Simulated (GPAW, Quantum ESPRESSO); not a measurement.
# Near-edge structure at the O K edge of MnH2O2 (Pyrochroite, P-3m1), part 2 of 2

What does one-electron theory with a core hole give for the O K edge of MnH2O2 (Pyrochroite, P-3m1)?

GPAW 26.7.0; X-ray absorption from dipole matrix elements to empty bands, plane-wave PAW LDA.

So far. Step 2 (Ground state of the crystal): The mesh shows no gap, so the system is treated as a metal and the core electron is put at the Fermi level (neutral cell). Step 3 (Spectrum without a core hole, O atom 2): Main maxima below 24 eV (height): 1.3 eV (0.65), 3.0 eV (1.29), 6.1 eV (1.85), 7.7 eV (1.58) and 22.1 eV (1.00). A K edge sees empty p states; the first features are O p mixed into the empty d states of the Mn neighbours, and the broad ones above probably into the cations' higher empty bands.

## 5. Spectrum with XCH, O atom 2

The holes are 5.5 Å apart. In GPAW the data set carries the hole's charge, so charge=0 means a charged cell and charge=-1 a neutral one. The excited electron is kept in the cell, where it fills the lowest empty states and screens the hole. After the field has converged, empty bands are computed with the density fixed and the dipole matrix elements are summed.

Contents of xas.py:

```python
import numpy as np
from ase import Atoms
from ase.parallel import parprint, paropen
from gpaw import GPAW, PW, FermiDirac, Mixer, MixerDif, setup_paths
from gpaw.test import gen
setup_paths.insert(0, '.')
gen('O', name='fch1s', xcname='LDA', corehole=(1, 0, 1), write_xml=True)
from gpaw.mpi import world
world.barrier()

atoms = Atoms('Mn3O6H6',
    cell=[[3.25, 0, 4.48],
     [-1.625, 2.81458256, 4.48],
     [-1.625, -2.81458256, 4.48]],
    scaled_positions=[[0, 0, 0],
     [0.33333333, 0.33333333, 0.33333333],
     [0.66666667, 0.66666667, 0.66666667],
     [0.59133333, 0.258, 0.92466667],
     [0.92466667, 0.59133333, 0.258],
     [0.258, 0.92466667, 0.59133333],
     [0.07533333, 0.40866667, 0.742],
     [0.40866667, 0.742, 0.07533333],
     [0.742, 0.07533333, 0.40866667],
     [0.518, 0.18466667, 0.85133333],
     [0.85133333, 0.518, 0.18466667],
     [0.18466667, 0.85133333, 0.518],
     [0.14866667, 0.482, 0.81533333],
     [0.482, 0.81533333, 0.14866667],
     [0.81533333, 0.14866667, 0.482]],
    magmoms=[4.0, 4.0, 4.0, 0.0, 0.0, 0.0, 0.0, 0.0, 0.0, 0.0, 0.0, 0.0, 0.0, 0.0, 0.0],
    pbc=True)
atoms.calc = calc = GPAW(legacy_gpaw=True, mode=PW(500, force_complex_dtype=True), xc='LDA', setups={3: 'fch1s'},
    kpts={'size': (4, 4, 4), 'gamma': True}, occupations=FermiDirac(0.1),
    charge=-1, mixer=MixerDif(0.05, 8, 50), maxiter=150,
    convergence={'density': 0.0001, 'eigenstates': 1e-6}, txt='scf.txt')
energy = atoms.get_potential_energy() + calc.get_reference_energy()
ef = calc.get_fermi_level()
out = dict(energy=energy, fermi=ef, forces=atoms.get_forces().tolist(), magmoms=atoms.get_magnetic_moments().tolist())
parprint(f'all-electron energy {energy:.4f} eV, Fermi level {ef:.4f} eV')
ev = np.array([[calc.get_eigenvalues(k, s) for k in range(len(calc.get_ibz_k_points()))] for s in range(calc.get_number_of_spins())])
out['homo'], out['lumo'], out['counts'] = ev[ev < ef].max(), ev[ev > ef].min(), sorted(set((ev < ef).sum((0, 2)).tolist()))
out['filled'] = (ev[:, 0] < ef).sum(1).tolist()

from ase.units import Ha
from gpaw.xas import dipole_matrix_elements
nb = int(calc.get_number_of_electrons() / 2) + 91
top, nb = nb, nb + 8 + nb // 12
nscf = calc.fixed_density(kpts={'size': (5, 5, 5), 'gamma': True}, nbands=nb,
    convergence={'bands': top, 'eigenstates': 1e-5}, maxiter=60, txt='nscf.txt')
cell = atoms.cell.array
ops = [cell.T @ U.T @ np.linalg.inv(cell.T) for U in nscf.wfs.kd.symmetry.op_scc]
E = np.arange(-6, 34, 0.1)
fwhm = np.interp(E, [4, 25], [0.9, 3.5])
Y, X, zero, highest = 0, 0, 1e9, 1e9
for spin in range(nscf.get_number_of_spins()):
    wfs = nscf.wfs
    A = dipole_matrix_elements(wfs.setups[3])
    eps = np.zeros((wfs.kd.nibzkpts, nb))
    d = np.zeros((3, A.shape[1], wfs.kd.nibzkpts, nb), complex)
    for kpt in wfs.kpt_u:
        if kpt.s == spin and 3 in kpt.P_ani:
            eps[kpt.k] = kpt.eps_n * Ha
            d[:, :, kpt.k] = (kpt.weight * wfs.nspins / 2) ** 0.5 * np.inner(A, kpt.P_ani[3])
    world.sum(eps)
    world.sum(d)
    T = np.einsum('amkn,bmkn->abkn', d, d.conj()).real
    T = sum(np.einsum('ai,ijkn,bj->abkn', R, T, R) for R in ops) / len(ops)
    empty = eps > ef
    zero, highest = min(zero, eps[empty].min()), min(highest, eps[:, top - 1].min())
    lines = [(eps, T, empty)] if spin == 0 else lines + [(eps, T, empty)]
for eps, T, empty in lines:
    f = np.einsum('aakn->akn', T).reshape(3, -1)
    x = eps.ravel() - zero
    w = np.interp(x, E, fwhm) / 2.35482
    g = np.exp(-0.5 * ((E[:, None] - x) / w) ** 2) / (w * (2 * np.pi) ** 0.5)
    Y = Y + (f * empty.ravel()) @ g.T
    X = X + (f * ~empty.ravel()) @ g.T
out.update(E=E.round(2).tolist(), xas=Y.tolist(), xes=X.tolist(), zero=zero, valid=highest - zero, nk=len(eps), nb=nb)
for i in range(0, len(E), 10):
    parprint(f'{E[i]:7.2f}', *(f'{v:10.3e}' for v in Y[:, i]))
import json
with paropen('out.json', 'w') as f:
    json.dump(out, f)
```

Started as:

```sh
$ OMP_NUM_THREADS=1 mpirun -n 4 gpaw python xas.py
```

Numbers of over 12 decimals in the logs are rounded to 6 here.

Log:

```text
Input parameters:
  charge: -1
  convergence: {density: 0.0001,
                eigenstates: 1e-06}
  kpts: {gamma: True,
         size: (4, 4, 4)}
  maxiter: 150
  mixer: {backend: pulay,
          beta: 0.05,
          method: difference,
          nmaxold: 8,
          weight: 50}
  mode: {ecut: 500.0,
         force_complex_dtype: True,
         name: pw}
  occupations: {fixmagmom: False,
                name: fermi-dirac,
                width: 0.1}
  setups: {3: fch1s}

Initialize ...

[... PAW data sets ...]

Reference energy: -106055.971357  # eV

Spin-polarized calculation.
Initial magnetic moment: 12.000000

[... convergence settings ...]
Symmetries present (total): 1
  [... symmetry matrices ...]

64 k-points: 4 x 4 x 4 Monkhorst-Pack grid + [1/8,1/8,1/8]
36 k-points in the irreducible part of the Brillouin zone
       k-points in crystal coordinates                weights
   0:     0.00000000    0.00000000    0.00000000          1/64
   1:     0.00000000    0.00000000    0.25000000          2/64
   2:     0.00000000    0.00000000    0.50000000          1/64
   3:     0.00000000    0.25000000   -0.25000000          2/64
   4:     0.00000000    0.25000000    0.00000000          2/64
   5:     0.00000000    0.25000000    0.25000000          2/64
   6:     0.00000000    0.25000000    0.50000000          2/64
   7:     0.00000000    0.50000000    0.00000000          1/64
   8:     0.00000000    0.50000000    0.25000000          2/64
   9:     0.00000000    0.50000000    0.50000000          1/64
          ...
  35:     0.50000000    0.50000000    0.50000000          1/64

Wave functions: Plane wave expansion
  Cutoff energy: 500.000 eV
  Number of coefficients (min, max): 3101, 3148
  Pulay-stress correction: 0.000000 eV/Ang^3 (de/decut=0.000000)
  Using FFTW library
  Wavefunction extrapolation:
    Improved wavefunction reuse through dual PAW basis

Occupation numbers: Fermi-Dirac:
  width: 0.1000  # eV

Eigensolver
   Davidson(niter=2)

Densities:
  Coarse grid: 30*30*30 grid
  Fine grid: 60*60*60 grid
  Total Charge: 0.000000

Density mixing:
  Method: difference
  Backend: pulay
  Linear mixing parameter: 0.05
  old densities: 8
  Width of damping distribution: 1.1
  Damping of long wavelength oscillations: 50

[... Hamiltonian set-up ...]
Number of atoms: 15
Number of atomic orbitals: 69
Number of bands in calculation: 64
Number of valence electrons: 88
Bands to converge: occupied

... initialized

Initializing position-dependent things.

Density initialized from atomic densities
Creating initial wave functions:
  64 bands from LCAO basis set

             Mn
         O       O
         H O  H  H
              O
        H  H    H
        O       O
             Mn

             Mn

Atomic positions and initial magnetic moments

Positions:
   0 Mn     0.000000    0.000000    0.000000    ( 0.0000,  0.0000,  4.0000)
   1 Mn    -0.000000   -0.000000    4.480000    ( 0.0000,  0.0000,  4.0000)
   2 Mn    -0.000000    0.000000    8.960000    ( 0.0000,  0.0000,  4.0000)
   3 O     -0.000000   -1.876388    7.947520    ( 0.0000,  0.0000,  0.0000)
   4 O      1.625000    0.938194    7.947520    ( 0.0000,  0.0000,  0.0000)
   5 O     -1.625000    0.938194    7.947520    ( 0.0000,  0.0000,  0.0000)
   6 O     -1.625000   -0.938194    5.492480    ( 0.0000,  0.0000,  0.0000)
[...]
12 H     -1.625000   -0.938194    6.478080    ( 0.0000,  0.0000,  0.0000)
  13 H      0.000000    1.876388    6.478080    ( 0.0000,  0.0000,  0.0000)
  14 H      1.625000   -0.938194    6.478080    ( 0.0000,  0.0000,  0.0000)

Unit cell:
           periodic     x           y           z      points  spacing
  1. axis:    yes    3.250000    0.000000    4.480000    30     0.1528
  2. axis:    yes   -1.625000    2.814583    4.480000    30     0.1528
  3. axis:    yes   -1.625000   -2.814583    4.480000    30     0.1528

[...]
iter:  11  -124.002069c  -4.41  -3.23    +14.2791
iter:  12  -124.001679c  -4.77  -3.30    +14.2798
iter:  13  -124.001936c  -5.12  -3.44    +14.2789
iter:  14  -124.001787c  -4.86  -3.26    +14.2797
iter:  15  -124.001611c  -5.81  -3.86    +14.2786
iter:  16  -124.001609c  -7.45c -4.21c   +14.2773

Converged after 16 iterations.

Dipole moment: (0.136843, -0.385133, -0.019132) |e|*Ang

Total magnetic moment: (0.000000, 0.000000, 14.277295)
Local magnetic moments:
   0 Mn ( 0.000000,  0.000000,  4.178762)
   1 Mn ( 0.000000,  0.000000,  4.178759)
   2 Mn ( 0.000000,  0.000000,  4.178761)
   3 O  ( 0.000000,  0.000000, -0.086700)
   4 O  ( 0.000000,  0.000000,  0.079443)
   5 O  ( 0.000000,  0.000000,  0.080317)
   6 O  ( 0.000000,  0.000000,  0.087406)
   7 O  ( 0.000000,  0.000000,  0.087406)
   8 O  ( 0.000000,  0.000000,  0.087406)
   9 H  ( 0.000000,  0.000000,  0.018886)
  10 H  ( 0.000000,  0.000000,  0.005556)
  11 H  ( 0.000000,  0.000000,  0.005554)
  12 H  ( 0.000000,  0.000000,  0.005596)
  13 H  ( 0.000000,  0.000000,  0.005596)
  14 H  ( 0.000000,  0.000000,  0.005596)

Energy contributions relative to reference atoms: (reference = -106055.971357)

Kinetic:       +136.633604
Potential:     -128.543212
External:        +0.000000
XC:            -132.322260
Entropy (-ST):   -0.112661
Local:           +0.286589
SIC:             +0.000000
--------------------------
Free energy:   -124.057940
Extrapolated:  -124.001609

Spin contamination: 1.367563 electrons
Showing only first 2 kpts
                      Up                     Down
 Kpt  Band  Eigenvalues  Occupancy  Eigenvalues  Occupancy
  0    42      3.92835    1.00000      7.47694    0.00008
  0    43      3.93579    1.00000      7.47695    0.00008
  0    44      3.94532    1.00000      7.53151    0.00005
  0    45      5.05690    1.00000      7.59108    0.00003

  1    42      3.96442    1.00000      7.40735    0.00016
  1    43      3.97655    1.00000      7.58599    0.00003
  1    44      4.00813    1.00000      7.69586    0.00001
  1    45      4.99177    1.00000      7.77131    0.00000

Fermi level: 6.53238

No gap
No difference between direct/indirect transitions

Forces in eV/Ang:
  0 Mn    1.23838   -0.71710    0.82656
  1 Mn   -1.24024   -0.71393    0.82656
  2 Mn    0.00183    1.43102    0.82655
  3 O     0.00000   -0.00000   -0.73892
  4 O    -0.00000   -0.00001   -0.40920
  5 O    -0.00001    0.00001   -0.45416
  6 O    -0.00052   -0.15523    0.16290
[...]
12 H    -0.27404    0.09982    0.09896
 13 H     0.05057   -0.28724    0.09896
 14 H     0.22347    0.18741    0.09896
Scalar-relativistic atomic LDA calculation for O (Oxygen, Z=8)
Core hole in 1s state (1s occupation: 1.0)
300 radial gridpoints.
|------------------------------------------------|
|------------------------------------------------|
[... the atom generator's iteration count ...]

Energy contributions:
-------------------------
Kinetic:      +54.046737
XC:            -5.876031
Potential:   -102.458324
-------------------------
Total:        -54.287618

state      eigenvalue         ekin         rmax
-----------------------------------------------
1s^1.0 :   -21.731873    30.611423        0.127
2s^2.0 :    -1.594915     4.066245        0.801
2p^4.0 :    -1.067100     3.825706        0.682
-----------------------------------------------
(units: Bohr and Hartree)

Generating PAW setup
Kinetic energy of the core from tauc = 30.636371
Cutoffs:
rc(s)=1.300
rc(p)=1.130
rc(d)=1.170
rc(vbar)=1.300
rc(comp)=1.260
rc(nct)=1.300

Kinetic energy of the core states: 30.611423
Charge: 1.0
Core electrons: 1.0
Valence electrons: 6.0
Pseudo-core charge: 0.000198
Shape function alpha=6.299
Pseudo-electron charge 5.280306
state    eigenvalue         norm
--------------------------------
2s(2) :    -1.594915     1.065643
*s    :    -0.594915
2p(4) :    -1.067100     0.787205
*p    :    -0.067100
*d    :     0.000000
--------------------------------

Diagonalizing with gridspacing h=0.050

state   all-electron     PAW
-------------------------------
2s:      -1.594915    -1.596334
2p:      -1.067100    -1.073375
*d:                   -0.060686
*f:                   -0.013559
-------------------------------
all-electron energy -106179.9730 eV, Fermi level 6.5324 eV
  -6.00  3.144e-60  3.145e-60  1.932e-59
  -5.00  8.238e-44  8.238e-44  4.922e-43
  -4.00  2.458e-30  2.458e-30  1.420e-29
  -3.00  8.559e-20  8.559e-20  4.759e-19
  -2.00  3.643e-12  3.643e-12  1.940e-11
  -1.00  2.248e-07  2.248e-07  1.092e-06
  -0.00  4.329e-05  4.329e-05  1.423e-04
[...]
31.00  8.321e-05  8.321e-05  8.422e-05
  32.00  8.836e-05  8.836e-05  1.002e-04
  33.00  9.383e-05  9.383e-05  1.211e-04
```

The O K spectrum, O atom 2, excited-electron core hole (neutral cell) (energy from the lowest empty level; intensity scaled to a mean of 1 over the first 20 eV; polarised curves are means over the symmetry-equivalent atoms):

```csv
E (eV),isotropic,ε ⊥ c,ε ∥ c
-2.0,0.00,0.00,0.00
-1.5,0.00,0.00,0.00
-1.0,0.00,0.00,0.01
-0.5,0.09,0.04,0.18
0.0,0.55,0.31,1.02
0.5,1.15,0.76,1.92
1.0,1.14,0.69,2.02
1.5,1.09,0.60,2.06
2.0,1.74,1.37,2.47
2.5,2.29,1.66,3.54
3.0,1.93,1.13,3.53
3.5,1.40,0.88,2.46
4.0,1.47,1.11,2.18
4.5,1.87,1.51,2.59
5.0,1.83,1.59,2.29
5.5,1.41,1.33,1.56
6.0,1.10,1.07,1.16
6.5,1.11,1.04,1.25
7.0,1.23,1.09,1.51
7.5,1.21,1.05,1.54
8.0,1.05,0.92,1.32
8.5,0.91,0.79,1.16
9.0,0.88,0.71,1.23
9.5,0.90,0.69,1.31
10.0,0.86,0.69,1.21
10.5,0.78,0.70,0.95
11.0,0.72,0.75,0.67
11.5,0.70,0.82,0.47
12.0,0.69,0.87,0.34
12.5,0.67,0.87,0.27
13.0,0.64,0.83,0.25
13.5,0.59,0.75,0.26
14.0,0.53,0.64,0.31
14.5,0.47,0.51,0.40
15.0,0.45,0.42,0.51
15.5,0.47,0.39,0.64
16.0,0.53,0.40,0.78
16.5,0.59,0.43,0.91
17.0,0.66,0.46,1.05
17.5,0.72,0.48,1.19
18.0,0.77,0.50,1.33
18.5,0.82,0.51,1.44
19.0,0.87,0.55,1.50
19.5,0.91,0.62,1.50
20.0,0.94,0.70,1.44
20.5,0.96,0.78,1.32
21.0,0.96,0.87,1.16
21.5,0.95,0.93,0.99
22.0,0.93,0.98,0.82
22.5,0.89,1.01,0.66
23.0,0.86,1.02,0.52
23.5,0.82,1.02,0.42
24.0,0.79,1.01,0.34
24.5,0.76,0.99,0.31
25.0,0.74,0.96,0.30
25.5,0.73,0.94,0.32
26.0,0.73,0.92,0.36
26.5,0.73,0.89,0.41
27.0,0.73,0.86,0.47
27.5,0.72,0.82,0.52
28.0,0.70,0.77,0.55
28.5,0.67,0.72,0.58
29.0,0.64,0.67,0.58
29.5,0.61,0.63,0.58
30.0,0.59,0.60,0.57
30.5,0.59,0.59,0.58
31.0,0.60,0.60,0.61
31.5,0.63,0.62,0.65
32.0,0.66,0.64,0.72
```

Main maxima below 24 eV (height): 0.7 eV (1.21), 2.5 eV (2.29), 4.7 eV (1.92), 7.2 eV (1.25) and 20.8 eV (0.97). 

The total-energy difference is 527.66 eV.

## 6. With and without the hole

Both curves are counted from their own zero, so only the shift of weight within the empty states shows.

```csv
E (eV),no hole,XCH
-2.0,0.00,0.00
-1.0,0.00,0.00
0.0,0.07,0.55
1.0,0.57,1.14
2.0,0.63,1.74
3.0,1.29,1.93
4.0,1.28,1.47
5.0,1.43,1.83
6.0,1.85,1.10
7.0,1.56,1.23
8.0,1.57,1.05
9.0,1.40,0.88
10.0,1.32,0.86
11.0,1.24,0.72
12.0,0.95,0.69
13.0,0.81,0.64
14.0,0.76,0.53
15.0,0.61,0.45
16.0,0.48,0.53
17.0,0.49,0.66
18.0,0.58,0.77
19.0,0.69,0.87
20.0,0.82,0.94
21.0,0.94,0.96
22.0,1.00,0.93
23.0,0.96,0.86
24.0,0.88,0.79
25.0,0.81,0.74
26.0,0.77,0.73
27.0,0.78,0.73
28.0,0.79,0.70
29.0,0.75,0.64
30.0,0.67,0.59
31.0,0.60,0.60
32.0,0.59,0.66
```

With each curve scaled to its own mean, the area from −2 to 6 eV with the hole is 9.2 against 6.2, and the centre of weight from −1 to 20 eV moves by -0.9 eV: the hole pulls the absorber's empty states down.

## 7. Runs not followed above

These runs aren't followed: redraws of a spectrum that repeat one shown, runs with a planted fault or a state judged unsound, or a program's part that gave no sound spectrum.

| program | step | status | elapsed |
| --- | --- | --- | --- |
| Quantum ESPRESSO | ground state | converged | 78 s |
| Quantum ESPRESSO | no core hole | converged | 5.3 min |
| Quantum ESPRESSO | no core hole, redrawn | converged | 30 s |
| Quantum ESPRESSO | supercell ground state | converged | 5.9 min |
| Quantum ESPRESSO | core-hole potential | converged | 0.66 s |
| Quantum ESPRESSO | supercell with XCH | converged | 5.4 min |
| Quantum ESPRESSO | spectrum with XCH | timeout | 13 min |
| Quantum ESPRESSO | supercell with XCH | converged | 5.5 min |
| Quantum ESPRESSO | edge energy | converged | 0 s |

## 8. Summary of results

| Quantity | Value |
| --- | --- |
| absorber and edge | O K, atom 2 of the ground-state input (counted from 1) |
| surroundings | 1 H at 0.99 Å and 3 Mn at 2.13 Å (distorted tetrahedral, site symmetry 3m) |
| highest intensity below 16 eV | 2.5 eV above the zero, height 2.29 |
| photon energy of the zero (spin-polarised hole, raw) | 527.7 eV (LDA puts this hole about 4 eV below PBE, itself good to a few eV) |

**Reading.** The O K edge of atom 2, with 1 H at 0.99 Å and 3 Mn at 2.13 Å (distorted tetrahedral, site symmetry 3m), has its highest intensity of the first 16 eV at 2.5 eV above the zero, near 530 eV in photon energy (LDA puts this hole about 4 eV below PBE, itself good to a few eV), 2.3 times the mean level of the first 20 eV (Gaussian full width 0.9 eV up to 4 eV, rising linearly to 3.5 eV at 25 eV). With each curve scaled to its own mean, the area from −2 to 6 eV with the hole is 9.2 against 6.2, and the centre of weight from −1 to 20 eV moves by -0.9 eV: the hole pulls the absorber's empty states down. At the O K edge of atom 2 polarisation matters most near 2.9 eV, where the curves differ by 2.4 on this scale. The same cell was also set up in Quantum ESPRESSO; that part failed, was judged unsound or used a data set known to give false states; its runs are listed without their results. 1 further run of this session is left out of this account as redundant. The hole lies in one spin channel, while the script sums the empty states of both and takes the lower zero; where the two channels are split, this blurs and shifts the curve. The unit cell's mesh shows no gap over 0.35 eV. That is right for a metallic compound; for a small-gap or correlated insulator it would be the fault of the functional or of the assumed magnetic order, and the hole would be screened too well. The spins start ferromagnetically in a simple order, which needn't be the measured one; gap and edge can depend on it. The holes are only 5.5 Å apart, so the shape is probably not converged with cell size; no larger cell was run here. The mesh is coarse (0.27 Å⁻¹ between points), so small maxima may be mesh ripples. Lifetime broadening is put in by hand, and intensities beyond about 20 eV depend on it and on the partial waves. The structure is a published determination, not relaxed.

[Banner, clock and machine lines of the logs are left out without a mark of their own.]

[Logs are printed without paths, hosts, clocks, repeated set-up lines and the standing remarks that a program may print on its own settings, such as how far it seeks lower states.]

[Hosts, paths, dates, database ids (printed as entryN), source tags and the programs' standing remarks are cut or masked in the printed files.]

[Lists of maxima count a maximum above −3 eV only where it reaches 4 % of the highest in the window and stands out from its surroundings by 2 % of it (1.5 % where it reaches 55 %); shoulders and weaker maxima are passed over, and of the rest the first, up to two pre-edge ones and the few strongest are named.]

[This study's Quantum ESPRESSO runs used version 7.5.]
